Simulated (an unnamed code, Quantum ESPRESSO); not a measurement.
# TiTe2 (P-3m1): zone-centre phonons, part 3 of 3

Wanted: the vibrations of TiTe2 (P-3m1) at Γ, by two programs.

Quantum ESPRESSO 7.5; DFT LDA, scalar-relativistic, plane waves, GBRV ultrasoft pseudopotentials.

So far, highest optical zone-centre mode (no LO-TO term) (cm⁻¹): step 7 (modes with the sum rule) 286; step 9 (without ASR) 286.

## 10. The same in the unnamed code

The same cell goes through another code, with its own cutoff. The potentials differ. Its k mesh is centred on Γ.

This step: DFT LDA, scalar-relativistic, plane waves, PseudoDojo norm-conserving pseudopotentials (unnamed code).

The input, input.yaml:

```yaml
crystal:
  lattice:
    - [3.6755669371, 0.0, 0.0]
    - [-1.8377834695, 3.1831343403, 0.0]
    - [0.0, 0.0, 6.3232519133]
  atoms:
    - { symbol: Ti, position: [0.0, 0.0, 0.0] }
    - { symbol: Te, position: [0.6666666667, 0.3333333333, 0.26959739] }
    - { symbol: Te, position: [0.3333333333, 0.6666666667, 0.73040261] }
kpoints:
  mp_grid: { grid: [12, 12, 6] }
hamiltonian:
  xc: lda
  pseudopotentials: { kind: nc, accuracy: standard }
scf:
  occupations: { method: cold, width: 0.27211 }
output:
  eigenvalues: true
phonons:
  method: dfpt
```

The run is started by

```console
$ dft run input.yaml --threads 8 --pin off --max-ram 16384MiB --backend cpu --events-out ev --progress --plain --runs-dir out
```

Numbers of over 12 decimals in the logs are rounded to 6 here.

Log:

```text
Engine: dft, aarch64-unknown-linux-gnu
Pseudopotentials: kind: nc
Pseudopotential: Ti, nc, valence charge 12, recommended cutoff 1142.878222 eV (normal), Ti.nc.paw (PseudoDojo's, or run here from an input of PseudoDojo's; its table is named by hamiltonian.pseudopotentials.accuracy)
Pseudopotential: Te, nc, valence charge 16, recommended cutoff 1120 eV (normal), Te.nc.paw (PseudoDojo's, or run here from an input of PseudoDojo's; its table is named by hamiltonian.pseudopotentials.accuracy)
Functional definition: SPW92
  exchange = slater_x
  correlation = pw_c
Crystal: 3 atoms, lattice volume = 73.981 Å³
Basis set: ecut = 1142.878222 eV, 6437 PW (Γ), exchange–correlation on 90×90×144 points (8 copies of the dense FFT grid, shifted against one another)
Bands: 27, of which v1, the nominal top of the filled ones, is band 22 counted from 1 (21 counted from 0)
Symmetry: 12 space group operations
k-points: 242 of 864 (irreducible under 2 space group operations, time reversal used)
Non-local potential: Ti, projectors of the file, l = 0: 2, l = 1: 2, l = 2: 2
Non-local potential: Te, projectors of the file, l = 0: 3, l = 1: 2, l = 2: 2, l = 3: 2
Initial density: superposition of atomic densities (chi_scale 0.1, normalization cell, long waves kept (reshape's long-wave potential 0.05 eV rms))
Initial wavefunctions: pseudopotential atomic-orbital guess
Functional: x = slater, c = lda
SCF iter   1: F=—  HF=-7311.171785 eV  |F-HF|=—  |Δ(HF+E_count)|=         —  Δρ=1.47e-1  dr2=4.57e1  ethr=3.10e-3  ⟨swp⟩=5.1  Hψ=25123  notcnv=0
preconditioner: auto → Kerker (q_TF=auto, 2.502 Å⁻¹)  [metal: Δε(μ)=0.010 eV  Ē_g=5.816 eV  σ=0.272 eV  W_gap=0.03  n_scr=22 (ndim 8)  ℏωp=17.3 eV  f_vac=0.000  D(μ)=2.26/eV (n_scr^D=22)]
SCF iter   2: F=—  HF=-7309.623415 eV  |F-HF|=—  |Δ(HF+E_count)|=    1.55e0  S|Δr|=    0.00e0  Δρ=1.01e-1  dr2=8.57e0  ethr=3.10e-3  ⟨swp⟩=4.7  Hψ=16975  notcnv=0  defer=13
SCF iter   3: F=—  HF=-7307.984339 eV  |F-HF|=—  |Δ(HF+E_count)|=    1.64e0  S|Δr|=    0.00e0  Δρ=3.91e-2  dr2=1.44e0  ethr=3.10e-3  ⟨swp⟩=3.1  Hψ=15480  notcnv=0  defer=5
SCF iter   4: F=—  HF=-7308.123794 eV  |F-HF|=—  |Δ(HF+E_count)|=   1.39e-1  S|Δr|=    0.00e0  Δρ=6.41e-2  dr2=6.65e0  ethr=3.10e-3  ⟨swp⟩=3.0  Hψ=15002  notcnv=0  defer=5  recentre
SCF iter   5: F=—  HF=-7307.627617 eV  |F-HF|=—  |Δ(HF+E_count)|=   4.96e-1  S|Δr|=    0.00e0  Δρ=1.99e-2  dr2=3.50e-1  ethr=3.10e-3  ⟨swp⟩=3.0  Hψ=14008  notcnv=0  defer=3
SCF iter   6: F=—  HF=-7307.535390 eV  |F-HF|=—  |Δ(HF+E_count)|=   9.22e-2  S|Δr|=    0.00e0  Δρ=5.68e-3  dr2=7.92e-2  ethr=7.95e-4  ⟨swp⟩=2.0  Hψ=12500  notcnv=0  defer=3
SCF iter   7: F=—  HF=-7307.527583 eV  |F-HF|=—  |Δ(HF+E_count)|=   7.81e-3  S|Δr|=    0.00e0  Δρ=1.94e-3  dr2=8.30e-3  ethr=1.80e-4  ⟨swp⟩=1.1  Hψ=6622  notcnv=0  defer=3
SCF iter   8: F=—  HF=-7307.526747 eV  |F-HF|=—  |Δ(HF+E_count)|=   8.35e-4  S|Δr|=    0.00e0  Δρ=2.98e-4  dr2=1.35e-4  ethr=1.89e-5  ⟨swp⟩=1.6  Hψ=7453  notcnv=0  defer=3
SCF iter   9: F=—  HF=-7307.526749 eV  |F-HF|=—  |Δ(HF+E_count)|=   1.81e-6  S|Δr|=    0.00e0  Δρ=1.35e-4  dr2=2.23e-5  ethr=3.06e-7  ⟨swp⟩=2.1  Hψ=9706  notcnv=0  defer=3
SCF iter  10: F=—  HF=-7307.526759 eV  |F-HF|=—  |Δ(HF+E_count)|=   9.65e-6  S|Δr|=    0.00e0  Δρ=8.80e-5  dr2=9.11e-6  ethr=5.07e-8  ⟨swp⟩=1.4  Hψ=6622  notcnv=0  defer=3
SCF iter  11: F=—  HF=-7307.526767 eV  |F-HF|=—  |Δ(HF+E_count)|=   8.07e-6  S|Δr|=    0.00e0  Δρ=1.48e-5  dr2=1.87e-7  ethr=2.07e-8  ⟨swp⟩=1.3  Hψ=6615  notcnv=0  defer=3
SCF iter  12: F=—  HF=-7307.526948 eV  |F-HF|=—  |Δ(HF+E_count)|=   1.81e-4  S|Δr|=    0.00e0  Δρ=2.00e-6  dr2=1.80e-9  ethr=4.25e-10  ⟨swp⟩=2.0  Hψ=10770  notcnv=0  defer=3
SCF iter  13: F=—  HF=-7307.526948 eV  |F-HF|=—  |Δ(HF+E_count)|=  1.54e-10  S|Δr|=    0.00e0  Δρ=4.30e-7  dr2=1.37e-10  ethr=4.08e-12  ⟨swp⟩=2.0  Hψ=12005  notcnv=0  defer=3
SCF iter  14: F=—  HF=-7307.526948 eV  |F-HF|=—  |Δ(HF+E_count)|=  2.00e-11  S|Δr|=    0.00e0  Δρ=1.10e-7  dr2=1.17e-11  ethr=1.00e-12  ⟨swp⟩=1.0  Hψ=6531  notcnv=0  defer=3
SCF iter  15: F=-7307.526948 eV  HF=-7307.526948 eV  |F-HF|=3.64e-12  |Δ(HF+E_count)|=    0.00e0  S|Δr|=    0.00e0  Δρ=2.67e-8  dr2=5.73e-13  ethr=1.00e-12  ⟨swp⟩=6.0  Hψ=29905  notcnv=0
SCF 1 converged in 15 iterations: F = -7307.526948 eV  dr2 = 5.73e-13
DFPT response loops at Γ: preconditioner auto → Kerker (q_TF=auto, 2.502 Å⁻¹) (partly filled bands, converged f_vac=0.005); β = 1.00, the filter's whole step (`scf.mixing.beta` (0.50) is not read by the response loops under this deck's `scf.mixing.preconditioner`; to damp them name `kerker` or `kerker_dos`, under which they read `scf.mixing.beta`, and type it under 1.00, their step now; both keys bind the ground state too); Broyden in place of MSR1
SCF converged after 15 iterations
Stability not checked: this state was not tested for a lower state beside it, because cold or Methfessel-Paxton smearing, or corrected tetrahedra, fill the levels in a way that the test cannot read (fill_not_monotonic; see scf.lower_state_search)
Free energy (F): -7307.526948 eV
Harris-Foulkes:  -7307.526948 eV  (|F-HF|=3.64e-12)
Internal energy: -7307.524007 eV  (E = F + TS)
E sigma→0 (E₀):  -7307.525967 eV
Entropy (-TS):   -0.002941 eV (-0.980 meV/atom)
Fermi energy:    11.512983 eV
--- Per-component energies (eV) ---
  E_band       = -612.517691
  E_kinetic    = 3731.328231
  E_local      = -5168.170039  (includes V_loc(G=0)·N_el)
  E_nonlocal   = -1562.335750
  E_hartree    = 1735.542141
  E_xc         = -1553.773994
  E_vxc        = -1084.424421  (∫ρ·V_xc dr)
  E_ewald      = -4490.114596
  E_smearing   = -0.002941  (= −TS)
  E_closure    = -0.000000  (closes the sum)
  Σ components = -7307.526948   (vs F -7307.526948, Δ=0.00e0)
--- Band table (eV; the first three rows and the last of 242) ---
  k-point 0: bands = [... 18 lower, 9.8636, 11.7554, 11.9523, 11.9523, 12.3239, 12.8446, 12.8446, 14.7557, ... 1 higher]
  k-point 1: bands = [... 18 lower, 9.8862, 11.0350, 11.9483, 11.9483, 12.5163, 12.7228, 12.7228, 14.9106, ... 1 higher]
  k-point 2: bands = [... 18 lower, 9.9341, 9.9341, 11.9407, 11.9407, 12.5096, 12.5096, 12.6265, 15.1973, ... 1 higher]
  k-point 241: bands = [... 18 lower, 8.6760, 8.7043, 9.6887, 9.8534, 12.3022, 12.4182, 13.0173, 14.0966, ... 1 higher]
--- Phonons (Γ-DFPT): 4 representative perturbations + reference, on 242 of 864 k-points (Σ response iterations 16) ---
  k mesh reduced under 2 symmetry operations, with k and −k counted as one. Each operation leaves every solved perturbation unchanged. A smaller set is not used because it would not reduce the number of displacements times k-points to solve
  ASR residual: 1.077e-4 → 0.000e0 eV/Å²; symmetrization residual: 1.632e-5 eV/Å²
  ASR residual per site (eV/Å²): 1.08e-4 2.63e-5 2.63e-5
  Γ frequencies (cm⁻¹): 0.00 0.00 0.00 103.18 103.18 149.40 186.30 186.30 282.42
  non-analytic LO–TO correction: not included (Born effective charges unavailable; polar crystals: no LO–TO splitting at Γ)
```

The job ended after 2.4 min (8 threads of Arm Neoverse V1, shared host; peak memory 5.9 GiB).

Numbers from this step:

| Item | Value |
| --- | --- |
| sum-rule residual before enforcement | 1.08e-4 eV/Å² |
| highest optical zone-centre mode (no LO-TO term) | 282.4 cm⁻¹ |
| lowest optical zone-centre mode | 103.2 cm⁻¹ |

## 11. The two compared: QE GBRV and the unnamed code, PseudoDojo

Worked out from the results:

```yaml
root_mean_square_difference: 2.11 cm⁻¹
largest_difference: 3.16 cm⁻¹
```

Frequencies side by side, by row:

```tsv
q (reciprocal lattice)	mode	QE GBRV (cm⁻¹)	unnamed code, PseudoDojo (cm⁻¹)
0 0 0	1	0	0
0 0 0	2	0	0
0 0 0	3	0	0
0 0 0	4	104	103.2
0 0 0	5	104	103.2
0 0 0	6	150.9	149.4
0 0 0	7	188.9	186.3
0 0 0	8	188.9	186.3
0 0 0	9	285.6	282.4
```

At the zone centre the largest difference (acoustic modes at Γ apart) is 1 % of the highest mode.

## 12. A second program

The same cell goes through another code, with its own cutoff. It uses its own PAW datasets, so the potentials differ. Its k mesh is centred on Γ.

This step: DFT LDA, scalar-relativistic, plane waves, PAW (unnamed code).

Edit input.yaml of step 10 so:

```diff
@@ -13,3 +13,2 @@
   xc: lda
-  pseudopotentials: { kind: nc, accuracy: standard }
 scf:
```

Log:

```text
[...]
Crystal: 3 atoms, lattice volume = 73.981 Å³
Basis set: ecut = 420 eV, 1461 PW (Γ), exchange–correlation on 50×50×90 points (8 copies of the dense FFT grid, shifted against one another)
Bands: 27, of which v1, the nominal top of the filled ones, is band 22 counted from 1 (21 counted from 0)
Symmetry: 12 space group operations
k-points: 242 of 864 (irreducible under 2 space group operations, time reversal used)
[...]
SCF iter   1: F=—  HF=-16106.899277 eV  |F-HF|=—  |Δ(HF+E_count)|=         —  Δρ=6.54e-3  dr2=2.80e-2  ethr=1.77e-3  ⟨swp⟩=5.2  Hψ=27250  notcnv=0
[...]
SCF iter  11: F=-16106.893364 eV  HF=-16106.893364 eV  |F-HF|=3.64e-12  |Δ(HF+E_count)|=  3.64e-12  S|Δr|=    0.00e0  Δρ=3.78e-8  dr2=2.00e-12  ethr=1.00e-12  ⟨swp⟩=6.1  Hψ=27072  notcnv=0
SCF 1 converged in 11 iterations: F = -16106.893364 eV  dr2 = 2.00e-12
[...]
SCF converged after 11 iterations
[...]
Free energy (F): -16106.893364 eV
[...]
Internal energy: -16106.890473 eV  (E = F + TS)
E sigma→0 (E₀):  -16106.892400 eV
Entropy (-TS):   -0.002891 eV (-0.964 meV/atom)
Fermi energy:    11.250000 eV
[...]
--- Band table (eV; the first three rows and the last of 242) ---
  k-point 0: bands = [... 18 lower, 9.6041, 11.4923, 11.6894, 11.6894, 12.0580, 12.5869, 12.5869, 14.4922, ... 1 higher]
  k-point 1: bands = [... 18 lower, 9.6268, 10.7730, 11.6854, 11.6854, 12.2493, 12.4647, 12.4647, 14.6475, ... 1 higher]
  k-point 2: bands = [... 18 lower, 9.6747, 9.6747, 11.6778, 11.6778, 12.2510, 12.2510, 12.3587, 14.9349, ... 1 higher]
  k-point 241: bands = [... 18 lower, 8.4146, 8.4446, 9.4227, 9.5868, 12.0390, 12.1566, 12.7538, 13.8299, ... 1 higher]
[...]
ASR residual: 3.238e-5 → 0.000e0 eV/Å²; symmetrization residual: 1.565e-5 eV/Å²
  ASR residual per site (eV/Å²): 3.24e-5 7.00e-6 7.00e-6
  Γ frequencies (cm⁻¹): 0.00 0.00 0.00 103.29 103.29 149.72 186.33 186.33 282.80
[...]
```

Elapsed: 38 s, on 8 threads; peak memory 1.9 GiB.

Numbers from this step:

* sum-rule residual before enforcement: 3.24e-5 eV/Å²
* highest optical zone-centre mode (no LO-TO term): 282.8 cm⁻¹
* lowest optical zone-centre mode: 103.3 cm⁻¹

## 13. Side by side: QE GBRV and the unnamed code, PAW

Numbers from this step:

```
root-mean-square difference : 1.96 cm⁻¹
largest difference          : 2.78 cm⁻¹
```

Frequencies side by side, by row:

```tsv
q (reciprocal lattice)	mode	QE GBRV (cm⁻¹)	unnamed code, PAW (cm⁻¹)
0 0 0	1	0	0
0 0 0	2	0	0
0 0 0	3	0	0
0 0 0	4	104	103.3
0 0 0	5	104	103.3
0 0 0	6	150.9	149.7
0 0 0	7	188.9	186.3
0 0 0	8	188.9	186.3
0 0 0	9	285.6	282.8
```

At the zone centre the largest difference (acoustic modes at Γ apart) is 1.0 % of the highest mode.

## 14. Summary of results

```
space group after relaxation                                           : P-3m1
volume per atom                                                        : 24.7 Å³
highest optical zone-centre mode (no LO-TO term)                       : 285.6 cm⁻¹
lowest optical zone-centre mode                                        : 104.0 cm⁻¹
imaginary optical modes at the zone centre (no q mesh in this session) : none
largest difference from the unnamed code, PseudoDojo                             : 3.16 cm⁻¹
```

In words: At the LDA level the optical modes of TiTe2 (P-3m1) at the zone centre run from 104 to 286 cm⁻¹. Of the 6 optical modes, 3 are Raman active alone and 3 are infrared active alone; inversion symmetry keeps the two sets apart. QE GBRV and the unnamed code, PseudoDojo differ by 2.1 cm⁻¹ in the root mean square and by 3.2 cm⁻¹ at most, 1.1 % of the highest mode compared (acoustic modes at Γ left out); the two use different potentials, and the cell was not relaxed for the second set. QE GBRV and the unnamed code, PAW differ by 2.0 cm⁻¹ in the root mean square and by 2.8 cm⁻¹ at most, 1.0 % of the highest mode compared (acoustic modes at Γ left out); the two use different potentials, and the cell was not relaxed for the second set. These are harmonic frequencies at zero temperature: anharmonic shifts and linewidths and thermal expansion are left out. Spin-orbit coupling is left out, which can matter for the heavy elements here. In a metal the frequencies hang on the k mesh and the smearing, most of all near Kohn anomalies. The LDA runs differ in the fit of the correlation energy, Perdew-Zunger in some and Perdew-Wang in others.

Calculation against experiment:

| quantity | measured | LDA GBRV ultrasoft, Quantum ESPRESSO |
| --- | --- | --- |
| Raman mode, Eg, earlier experiment … (cm⁻¹) | 102 | 104 (+2.0 %) |
| Raman mode, A1g, earlier experiment … (cm⁻¹) | 145 | 151 (+4.1 %) |

Measured values from arxiv:1709.00815 (2017).

Verdict: The Raman mode is off by +2.0 %: good agreement. The Raman mode is off by +4.1 %: fair agreement. The grades are ours: good and fair within 3 and 7 % for the Raman mode. Zero-point motion and thermal expansion are not in the computed Raman mode.

[Host names and launcher messages were left out of these logs when they were recorded.]

[Logs are printed without paths, hosts, clocks, repeated set-up lines and the standing remarks that a program may print on its own settings, such as how far it seeks lower states.]

[Hosts, paths, dates, database ids (printed as entryN), source tags and the programs' standing remarks are cut or masked in the printed files.]
